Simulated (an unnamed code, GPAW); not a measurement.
# Polarisability and absorbance of two-dimensional ZrF (model structure)

A sheet has no bulk dielectric constant, so the results for ZrF (model structure) are given per area. The cell was made here by substitution or stacking, whether or not such a phase is known. The cell is first relaxed with the unnamed code.

Method: DFT, RPBE, plane-wave PAW (GPAW data sets), scalar-relativistic, RPA, optical limit, in GPAW 26.7.0.

## 1. The starting structure

The cell holds 4 atoms: 2 Zr and 2 F. Cell: a = 2.911 Å, b = 2.911 Å, c = 35.563 Å, α = 90.0°, β = 90.0°, γ = 60.0°. All Cl replaced by F in a single layer of ZrCl. Vacuum lies along c. The height across the vacuum is the one that the program set for its solve, not the one typed.

Coordinates:

```cif
data_structure
_symmetry_space_group_name_H-M 'P 1'
_symmetry_Int_Tables_number 1
_cell_length_a 2.9114
_cell_length_b 2.9114
_cell_length_c 35.5634
_cell_angle_alpha 90.000
_cell_angle_beta 90.000
_cell_angle_gamma 60.000
_cell_volume 261.06
loop_
_atom_site_label
_atom_site_type_symbol
_atom_site_fract_x
_atom_site_fract_y
_atom_site_fract_z
_atom_site_occupancy
Zr1 Zr 0.33333 0.33333 0.34681 1
Zr2 Zr 0.66667 0.66667 0.29680 1
F3 F 0.00000 0.00000 0.23911 1
F4 F 0.00000 0.00000 0.40450 1
```

## 2. Relaxation

Spectra hang on bond lengths, so the cell is first brought to its minimum.

This step: DFT, RPBE, plane-wave PAW, default files, scalar-relativistic, relaxation (unnamed code).

Input file input.yaml:

```yaml
crystal:
  lattice:
    - [2.9114259908, -2.9e-09, 0.0]
    - [1.4557129979, 2.5213688678, 0.0]
    - [0.0, 0.0, 22.888944]
  atoms:
    - { symbol: Zr, position: [0.3333333333, 0.3333333333, 0.53885009] }
    - { symbol: Zr, position: [0.6666666667, 0.6666666667, 0.46114991] }
    - { symbol: F, position: [0.0, 0.0, 0.37151623] }
    - { symbol: F, position: [0.0, 0.0, 0.62848377] }
  periodic: [true, true, false]
kpoints:
  mp_grid: { grid: [9, 9, 1] }
scf:
  occupations: { method: fermi_dirac, width: 0.05 }
hamiltonian:
  xc: rpbe
output:
  forces: true
  stress: true
relax:
  f_tol: 0.02
  max_steps: 50
  cell: {}
```

Command:

```sh
$ dft run input.yaml --threads 1 --pin off --max-ram 4096MiB --backend cpu --events-out ev --progress --plain --runs-dir out
```

Numbers of over 12 decimals in the logs are rounded to 6 here.

Output:

```text
Warning: crystal.periodic: the lattice vector that does not repeat stood 0.000° off the slab's normal, 22.889 Å along it as the deck builds it. The run solves the slab on a vector along the normal, 35.563 Å long, with every atom where it was (on the deck's vector they left 17.01 Å outside them, and the widest stretch free of ions among them is 2.05 Å). A fractional position that the run reports is one of the run's ce [...]
crystal.periodic: the lattice vector that does not repeat stood 0.000° off the slab's normal, 22.889 Å along it as the deck builds it. The run solves the slab on a vector along the normal, 35.563 Å long, with every atom where it was (on the deck's vector they left 17.01 Å outside them, and the widest stretch free of ions among them is 2.05 Å). A fractional position that the run reports is one of the run's cell, which [...]
Engine: dft, aarch64-unknown-linux-gnu
Pseudopotentials: kind: paw
Pseudopotential: Zr, paw, valence charge 12, recommended cutoff 420 eV (normal), Zr.paw
Pseudopotential: F, paw, valence charge 7, recommended cutoff 420 eV (normal), F.paw
Functional definition: RPBE
  parameter kappa = 0.804
  parameter beta = 0.066725
  exchange = rpbe_x(kappa = kappa, mu = beta*pi^2/3)
  correlation = pbe_c(beta = beta)
Crystal: 4 atoms, lattice volume = 261.063 Å³
Basis set: ecut = 420 eV, 5063 PW (Γ), exchange–correlation on 40×40×480 points (8 copies of the dense FFT grid, shifted against one another)
Bands: 23, of which v1, the nominal top of the filled ones, is band 19 counted from 1 (18 counted from 0)
Symmetry: 12 space group operations
Space group: P-3m1 (ITA 164), of the structure as read, at distance tolerance 6.4e-5 Å
k-points: 12 of 81
Non-local potential: Zr, projectors of the file, l = 0: 3, l = 1: 2, l = 2: 2, l = 3: 2
Non-local potential: F, projectors of the file, l = 0: 2, l = 1: 2, l = 2: 1
PAW form: soft (Blöchl's): semilocal exchange-correlation on the pseudo side does not see the compensation charge
PAW frozen core: Zr, regenerated for the run's functional, and the local potential with it (the file was generated under x = pbe(κ = 0.804, μ = 0.219515), c = pbe(β = 0.066725))
PAW frozen core: F, regenerated for the run's functional, and the local potential with it (the file was generated under x = pbe(κ = 0.804, μ = 0.219515), c = pbe(β = 0.066725))
PAW one-centre angular grid: Zr, 590 points (default); XC on 64 Gauss nodes
PAW one-centre angular grid: F, 110 points (default); XC on 64 Gauss nodes
Initial density: superposition of atomic densities (neutral atoms: chi_scale 0, normalization atom), corrected by the library's trained network
Initial wavefunctions: pseudopotential atomic-orbital guess
Functional: x = rpbe, c = pbe(β = 0.066725)
SCF iter   1: F=—  HF=-9997.484435 eV  |F-HF|=—  |Δ(HF+E_count)|=         —  Δρ=8.12e-3  dr2=2.65e-1  ethr=1.77e-3  ⟨swp⟩=13.8  Hψ=2180  notcnv=0
preconditioner: auto → LDOS  [metal: Δε(μ)=0.076 eV  Ē_g=7.549 eV  σ=0.050 eV  W_gap=0.35  n_scr=22 (ndim 8)  ℏωp=10.8 eV  f_vac=0.765  D(μ)=1.86/eV (n_scr^D=12)  β→1.0]
SCF iter   2: F=—  HF=-9997.484299 eV  |F-HF|=—  |Δ(HF+E_count)|=   1.36e-4  Δρ=5.24e-3  dr2=1.34e-1  ethr=6.97e-4  ⟨swp⟩=4.2  Hψ=791  notcnv=0
SCF iter   3: F=—  HF=-9997.446372 eV  |F-HF|=—  |Δ(HF+E_count)|=   3.79e-2  Δρ=1.39e-3  dr2=5.19e-3  ethr=3.52e-4  ⟨swp⟩=3.6  Hψ=628  notcnv=0
SCF iter   4: F=—  HF=-9997.445490 eV  |F-HF|=—  |Δ(HF+E_count)|=   8.81e-4  Δρ=4.83e-4  dr2=4.31e-4  ethr=1.37e-5  ⟨swp⟩=4.2  Hψ=770  notcnv=0
SCF iter   5: F=—  HF=-9997.445597 eV  |F-HF|=—  |Δ(HF+E_count)|=   1.07e-4  Δρ=1.00e-4  dr2=1.86e-5  ethr=1.13e-6  ⟨swp⟩=3.5  Hψ=618  notcnv=0
SCF iter   6: F=—  HF=-9997.445729 eV  |F-HF|=—  |Δ(HF+E_count)|=   1.31e-4  Δρ=2.66e-5  dr2=9.68e-7  ethr=4.90e-8  ⟨swp⟩=3.4  Hψ=611  notcnv=0
SCF iter   7: F=-9997.445732 eV  HF=-9997.445732 eV  |F-HF|=3.54e-7  |Δ(HF+E_count)|=   3.33e-6  Δρ=4.44e-6  dr2=3.43e-8  ethr=2.63e-10  ⟨swp⟩=9.1  Hψ=1769  notcnv=0
SCF 1 converged in 7 iterations: F = -9997.445732 eV  dr2 = 3.43e-8
  greatest PAW one-centre occupation: 0.996 electrons in one spin orbital (limit 2), on the Zr atom at site 1 (counted from 0), in its partial waves of l = 0
relax step   1: F+E_penalty+E_count = -9997.44573241 eV  Δ(F+E_penalty+E_count) = +0.000e0 eV  max|allowed force component| = 1.526e1 eV/Å  Δτ_max = 0.0000 Å  P = +35.447 N/m  Ω = 261.063 Å³  fix = [c, alpha, beta]  reactions: c +0.000 N/m  (7 SCF iters, dr2 threshold 1.00e-7 eV, accepted)
Crystal: 4 atoms, lattice volume = 264.421 Å³
Basis set: ecut = 420 eV, 5111 PW (Γ), exchange–correlation on 40×40×480 points (8 copies of the dense FFT grid, shifted against one another)
Initial density: handed on by an earlier stage of this run
Initial wavefunctions: those handed on with the density
iter 1 solved again at ethr=6.89e-4 eV; its pass at ethr=3.10e-3 eV (dr2=2.62e-1 eV) is discarded
SCF iter   1: F=—  HF=-10002.629983 eV  |F-HF|=—  |Δ(HF+E_count)|=         —  Δρ=1.07e-2  dr2=2.65e-1  ethr=6.89e-4  ⟨swp⟩=2.1  Hψ=2723  notcnv=0
preconditioner: auto → LDOS  [insulator: Δε(μ)=0.550 eV  Ē_g=5.229 eV  σ=0.050 eV  W_gap=0.84  n_scr=22 (ndim 8)  ℏωp=9.7 eV  f_vac=0.763  D(μ)=0.45/eV (n_scr^D=6)  ε∞_Penn≈4.4  β→1.0]
SCF iter   2: F=—  HF=-10002.638542 eV  |F-HF|=—  |Δ(HF+E_count)|=   8.56e-3  Δρ=8.20e-3  dr2=2.40e-1  ethr=6.89e-4  ⟨swp⟩=4.2  Hψ=760  notcnv=0
SCF iter   3: F=—  HF=-10002.565406 eV  |F-HF|=—  |Δ(HF+E_count)|=   7.31e-2  Δρ=2.18e-3  dr2=2.46e-2  ethr=6.32e-4  ⟨swp⟩=3.2  Hψ=709  notcnv=0
SCF iter   4: F=—  HF=-10002.563506 eV  |F-HF|=—  |Δ(HF+E_count)|=   1.90e-3  Δρ=9.53e-4  dr2=2.57e-3  ethr=6.48e-5  ⟨swp⟩=3.2  Hψ=614  notcnv=0
SCF iter   5: F=—  HF=-10002.563221 eV  |F-HF|=—  |Δ(HF+E_count)|=   2.85e-4  Δρ=2.78e-4  dr2=1.32e-4  ethr=6.76e-6  ⟨swp⟩=3.7  Hψ=646  notcnv=0
SCF iter   6: F=—  HF=-10002.563285 eV  |F-HF|=—  |Δ(HF+E_count)|=   6.42e-5  Δρ=6.98e-5  dr2=7.61e-6  ethr=3.46e-7  ⟨swp⟩=3.6  Hψ=672  notcnv=0
SCF iter   7: F=-10002.563296 eV  HF=-10002.563295 eV  |F-HF|=6.63e-7  |Δ(HF+E_count)|=   9.95e-6  Δρ=1.35e-5  dr2=3.10e-7  ethr=1.05e-9  ⟨swp⟩=6.9  Hψ=1981  notcnv=0
SCF 2 converged in 7 iterations: F = -10002.563296 eV  dr2 = 3.10e-7
  greatest PAW one-centre occupation: 0.995 electrons in one spin orbital (limit 2), on the Zr atom at site 1 (counted from 0), in its partial waves of l = 0
[...]
relax step   5: F+E_penalty+E_count = -10005.50919775 eV  Δ(F+E_penalty+E_count) = -1.909e-1 eV  max|allowed force component| = 1.176e-1 eV/Å  Δτ_max = 0.0388 Å  P = +0.709 N/m  Ω = 320.166 Å³  energy of the carried Pulay correction = -3.139e-2 eV  fix = [c, alpha, beta]  reactions: c +0.000 N/m  (7 SCF iters, dr2 threshold 4.00e-7 eV, accepted)
relax step   6: F+E_penalty+E_count = -10005.51397310 eV  Δ(F+E_penalty+E_count) = -4.775e-3 eV  max|allowed force component| = 1.385e-1 eV/Å  Δτ_max = 0.0203 Å  P = -0.011 N/m  Ω = 323.036 Å³  energy of the carried Pulay correction = -3.275e-2 eV  fix = [c, alpha, beta]  reactions: c -0.000 N/m  (5 SCF iters, dr2 threshold 4.00e-7 eV, accepted)
relax step   7: F+E_penalty+E_count = -10005.51682539 eV  Δ(F+E_penalty+E_count) = -2.852e-3 eV  max|allowed force component| = 2.909e-2 eV/Å  Δτ_max = 0.0268 Å  P = +0.127 N/m  Ω = 324.307 Å³  energy of the carried Pulay correction = -3.335e-2 eV  fix = [c, alpha, beta]  reactions: c +0.000 N/m  (6 SCF iters, dr2 threshold 4.00e-7 eV, accepted)
relax step   8: F+E_penalty+E_count = -10005.51677404 eV  Δ(F+E_penalty+E_count) = +5.135e-5 eV  max|allowed force component| = 7.292e-4 eV/Å  Δτ_max = 0.0016 Å  P = +0.003 N/m  Ω = 324.575 Å³  energy of the carried Pulay correction = -3.348e-2 eV  fix = [c, alpha, beta]  reactions: c +0.000 N/m  (5 SCF iters, dr2 threshold 5.29e-8 eV, accepted)
relax step   9: F+E_penalty+E_count = -10005.68004499 eV  Δ(F+E_penalty+E_count) = -1.633e-1 eV  max|allowed force component| = 1.123e-2 eV/Å  Δτ_max = 0.0000 Å  P = +3.162 N/m  Ω = 324.575 Å³  fix = [c, alpha, beta]  reactions: c +0.000 N/m  stress off target by 3.16e0 N/m on what of the cell is left free  SCF on the basis re-selected at this cell (its energy is not comparable with the rows above)  (8 SCF iters)
relax step  10: F+E_penalty+E_count = -10005.70804094 eV  Δ(F+E_penalty+E_count) = -2.800e-2 eV  max|allowed force component| = 1.878e-1 eV/Å  Δτ_max = 0.0473 Å  P = +0.528 N/m  Ω = 335.739 Å³  energy of the carried Pulay correction = -5.270e-3 eV  fix = [c, alpha, beta]  reactions: c +0.000 N/m  (6 SCF iters, dr2 threshold 4.00e-7 eV, accepted)
relax step  11: F+E_penalty+E_count = -10005.70940775 eV  Δ(F+E_penalty+E_count) = -1.367e-3 eV  max|allowed force component| = 3.278e-2 eV/Å  Δτ_max = 0.0106 Å  P = -0.032 N/m  Ω = 337.467 Å³  energy of the carried Pulay correction = -6.241e-3 eV  fix = [c, alpha, beta]  reactions: c -0.000 N/m  (5 SCF iters, dr2 threshold 4.00e-7 eV, accepted)
relax step  12: F+E_penalty+E_count = -10005.70947693 eV  Δ(F+E_penalty+E_count) = -6.918e-5 eV  max|allowed force component| = 4.408e-3 eV/Å  Δτ_max = 0.0019 Å  P = -0.007 N/m  Ω = 337.435 Å³  energy of the carried Pulay correction = -6.222e-3 eV  fix = [c, alpha, beta]  reactions: c -0.000 N/m  (5 SCF iters, dr2 threshold 6.72e-8 eV, accepted)
relax step  13: F+E_penalty+E_count = -10005.71648359 eV  Δ(F+E_penalty+E_count) = -7.007e-3 eV  max|allowed force component| = 2.898e-3 eV/Å  Δτ_max = 0.0000 Å  P = +0.071 N/m  Ω = 337.435 Å³  fix = [c, alpha, beta]  reactions: c +0.000 N/m  stress off target by 7.06e-2 N/m on what of the cell is left free  SCF on the basis re-selected at this cell (its energy is not comparable with the rows above)  (9 SCF iters)
relax step  14: F+E_penalty+E_count = -10005.71638857 eV  Δ(F+E_penalty+E_count) = +9.502e-5 eV  max|allowed force component| = 5.761e-4 eV/Å  Δτ_max = 0.0005 Å  P = -0.004 N/m  Ω = 337.720 Å³  energy of the carried Pulay correction = -1.109e-4 eV  fix = [c, alpha, beta]  reactions: c -0.000 N/m  (5 SCF iters, dr2 threshold 4.94e-9 eV, accepted)
iter 1 solved again at ethr=1.12e-7 eV; its pass at ethr=3.10e-3 eV (dr2=4.26e-5 eV) is discarded
SCF iter   1: F=—  HF=-10005.716560 eV  |F-HF|=—  |Δ(HF+E_count)|=         —  Δρ=3.57e-6  dr2=6.31e-9  ethr=1.12e-7  ⟨swp⟩=6.7  Hψ=3038  notcnv=0
eigensolver tolerance schedule: the retry pair's looser diagonalisation over-reported the residual by 6756.26 of it (diagonalisation noise at 0.32 of the residual, at the tolerance the schedule requests for it); recorded, not acted on — ethr = c·dr2/N_el stays at c = 1.0e-1
SCF iter   2: F=—  HF=-10005.716516 eV  |F-HF|=—  |Δ(HF+E_count)|=   4.40e-5  Δρ=1.78e-6  dr2=9.70e-9  ethr=1.66e-11  ⟨swp⟩=5.9  Hψ=1109  notcnv=0
SCF iter   3: F=—  HF=-10005.716516 eV  |F-HF|=—  |Δ(HF+E_count)|=  3.78e-10  Δρ=1.28e-6  dr2=4.99e-9  ethr=1.66e-11  ⟨swp⟩=3.2  Hψ=574  notcnv=0
SCF iter   4: F=—  HF=-10005.716516 eV  |F-HF|=—  |Δ(HF+E_count)|=   2.44e-8  Δρ=3.54e-7  dr2=5.33e-10  ethr=1.31e-11  ⟨swp⟩=2.6  Hψ=401  notcnv=0
SCF iter   5: F=—  HF=-10005.716516 eV  |F-HF|=—  |Δ(HF+E_count)|=   2.27e-8  Δρ=1.27e-7  dr2=3.70e-11  ethr=1.40e-12  ⟨swp⟩=3.3  Hψ=552  notcnv=0
SCF iter   6: F=-10005.716516 eV  HF=-10005.716516 eV  |F-HF|=3.64e-11  |Δ(HF+E_count)|=   1.08e-9  Δρ=1.95e-8  dr2=8.25e-13  ethr=1.00e-12  ⟨swp⟩=9.5  Hψ=1734  notcnv=0
SCF 15 converged in 6 iterations: F = -10005.716516 eV  dr2 = 8.25e-13
relax step  15: F+E_penalty+E_count = -10005.71651615 eV  Δ(F+E_penalty+E_count) = -1.276e-4 eV  max|allowed force component| = 6.001e-4 eV/Å  Δτ_max = 0.0000 Å  P = -0.003 N/m  Ω = 337.720 Å³  fix = [c, alpha, beta]  reactions: c -0.000 N/m  stress off target by 2.64e-3 N/m on what of the cell is left free  SCF on the basis re-selected at this cell (its energy is not comparable with the rows above)  (6 SCF iters)
basis re-selected at this cell: Δ(F+E_penalty+E_count) = -1.276e-4 eV, ΔP = +0.001 N/m vs the last step (what re-selecting the basis moved, of the pressure what is left beyond the Pulay correction that the steps carried, after the strain that the cell walked since its last selection, with what the two solves' SCF thresholds leave and, on support functions, any second-order correction that the steps lacked; it is no m [...]
SCF converged after 6 iterations
Free energy (F): -10005.716516 eV
Harris-Foulkes:  -10005.716516 eV  (|F-HF|=3.64e-11)
Internal energy: -10005.711514 eV  (E = F + TS)
E sigma→0 (E₀):  -10005.714015 eV
Entropy (-TS):   -0.005002 eV (-1.250 meV/atom)
Fermi energy:    -3.390777 eV
--- Per-component energies (eV) ---
  E_band       = -867.612800
  E_kinetic    = 1077.445285
  E_local      = -95553.957802  (includes V_loc(G=0)·N_el)
  E_nonlocal   = 302.008304
  E_hartree    = 47091.218946
  E_xc         = -484.457692
  E_vxc        = -586.516840  (∫ρ·V_xc dr)
  E_paw        = -6324.246385  (= ΣΔE_a)
  E_vpaw       = -289.033744  (= ΣTr[D̂ρ^β])
  E_aug_tail   = 0.004145  (compensation charges beyond the density's cutoff)
  E_ewald      = 43886.474559
  E_core_change = -0.200873  (= ΣΔE_core)
  E_smearing   = -0.005002  (= −TS)
  E_closure    = 0.000000  (closes the sum)
  Σ components = -10005.716516   (vs F -10005.716516, Δ=0.00e0)
--- Forces (eV/Å), atoms counted from 1 ---
  atom   1  Zr    -0.00000000    -0.00000000    -0.00032938
  atom   2  Zr     0.00000000     0.00000000     0.00032938
  atom   3  F      0.00000000     0.00000000    -0.00060014
  atom   4  F     -0.00000000    -0.00000000     0.00060014
  max |Σ_I F_I| component: 1.04e-17 eV/Å
--- 2D stress c σ (N/m, compression-positive) ---
       -0.002637       0.000000       0.000000
        0.000000      -0.002637      -0.000000
        0.000000      -0.000000      -0.000000
  P = ½ c Tr σ = -0.0026 N/m
--- Relaxed structure (12 steps of the walk, 12 accepted, 3 SCFs on fresh bases) ---
  F+E_penalty+E_count = -10005.71651615 eV   max|allowed force component| = 6.001e-4 eV/Å   (the final SCF, on the basis selected at the relaxed cell)
  cell:  # Å, volume = 337.7205 Å³
    - [3.311399, -3.290869201969974e-9, 0]
    - [1.655700, 2.867756, 0]
    - [0, 0, 35.563431]
  atoms:
    - { symbol: Zr, position: [0.333333, 0.333333, 0.355344] }
    - { symbol: Zr, position: [0.666667, 0.666667, 0.288265] }
    - { symbol: F, position: [6.455375838001014e-18, -3.2276879245563666e-18, 0.251478] }
    - { symbol: F, position: [-6.455375838001014e-18, 3.2276879245563666e-18, 0.392131] }
```

Elapsed: 81 s, on 1 thread of Arm Neoverse V1, shared host; peak memory 0.51 GiB.

With the open boundary the program solves in a cell lengthened to 35.6 Å along the normal; volumes below are of that cell.

Step by step:

```
step  energy less that of the first step (eV)  largest force component (eV/Å)  volume (Å³)
   1                                   0.0000                         15.2612       261.06
   2                                  -5.1176                          7.0780       264.42
   3                                  -7.2163                          1.3426       275.23
   4                                  -7.8725                          0.1065       298.16
   5                                  -8.0635                          0.1176       320.17
   6                                  -8.0682                          0.1385       323.04
   7                                  -8.0711                          0.0291       324.31
   8                                  -8.0710                          0.0007       324.57
  9*                                  -8.2343                          0.0112       324.57
  10                                  -8.2623                          0.1878       335.74
  11                                  -8.2637                          0.0328       337.47
  12                                  -8.2637                          0.0044       337.43
 13*                                  -8.2708                          0.0029       337.43
  14                                  -8.2707                          0.0006       337.72
 15*                                  -8.2708                          0.0006       337.72
```

Relaxation steps marked * repeat the geometry before them on a plane-wave basis chosen anew for their cell, so energy and pressure can jump there.

The run keeps the 12 symmetry operations that it works with, so distortions that break them were not tested.

```
cell as run  before  after   change
      a (Å)   2.911  3.311  +13.7 %
      b (Å)   2.911  3.311  +13.7 %
```

The atoms that moved most (Å, along periodic axes as changes of fractional coordinates times the final cell, across vacuum about the mean position):

```
atom     dx     dy      dz  length
  F3  0.000  0.000   0.440   0.440
  F4  0.000  0.000  -0.440   0.440
 Zr2  0.000  0.000  -0.304   0.304
 Zr1  0.000  0.000   0.304   0.304
```

The relaxed structure:

```
Zr F
1.0
     3.31140    0.00000    0.00000
     1.65570    2.86776    0.00000
     0.00000    0.00000   35.56343
Zr F
2 2
Direct
  0.33333 0.33333 0.35534
  0.66667 0.66667 0.28827
  0.00000 0.00000 0.25148
  0.00000 0.00000 0.39213
```

The relaxation ends with a largest force component of 6.0e-4 eV/Å.

(Continued in part 2 of 3.)

[Machine, clock and banner lines and Python warnings are left out of the logs.]

[Logs are printed without paths, hosts, clocks, repeated set-up lines and the standing remarks that a program may print on its own settings, such as how far it seeks lower states.]

[Hosts, paths, dates, database ids (printed as entryN), source tags and the programs' standing remarks are cut or masked in the printed files.]
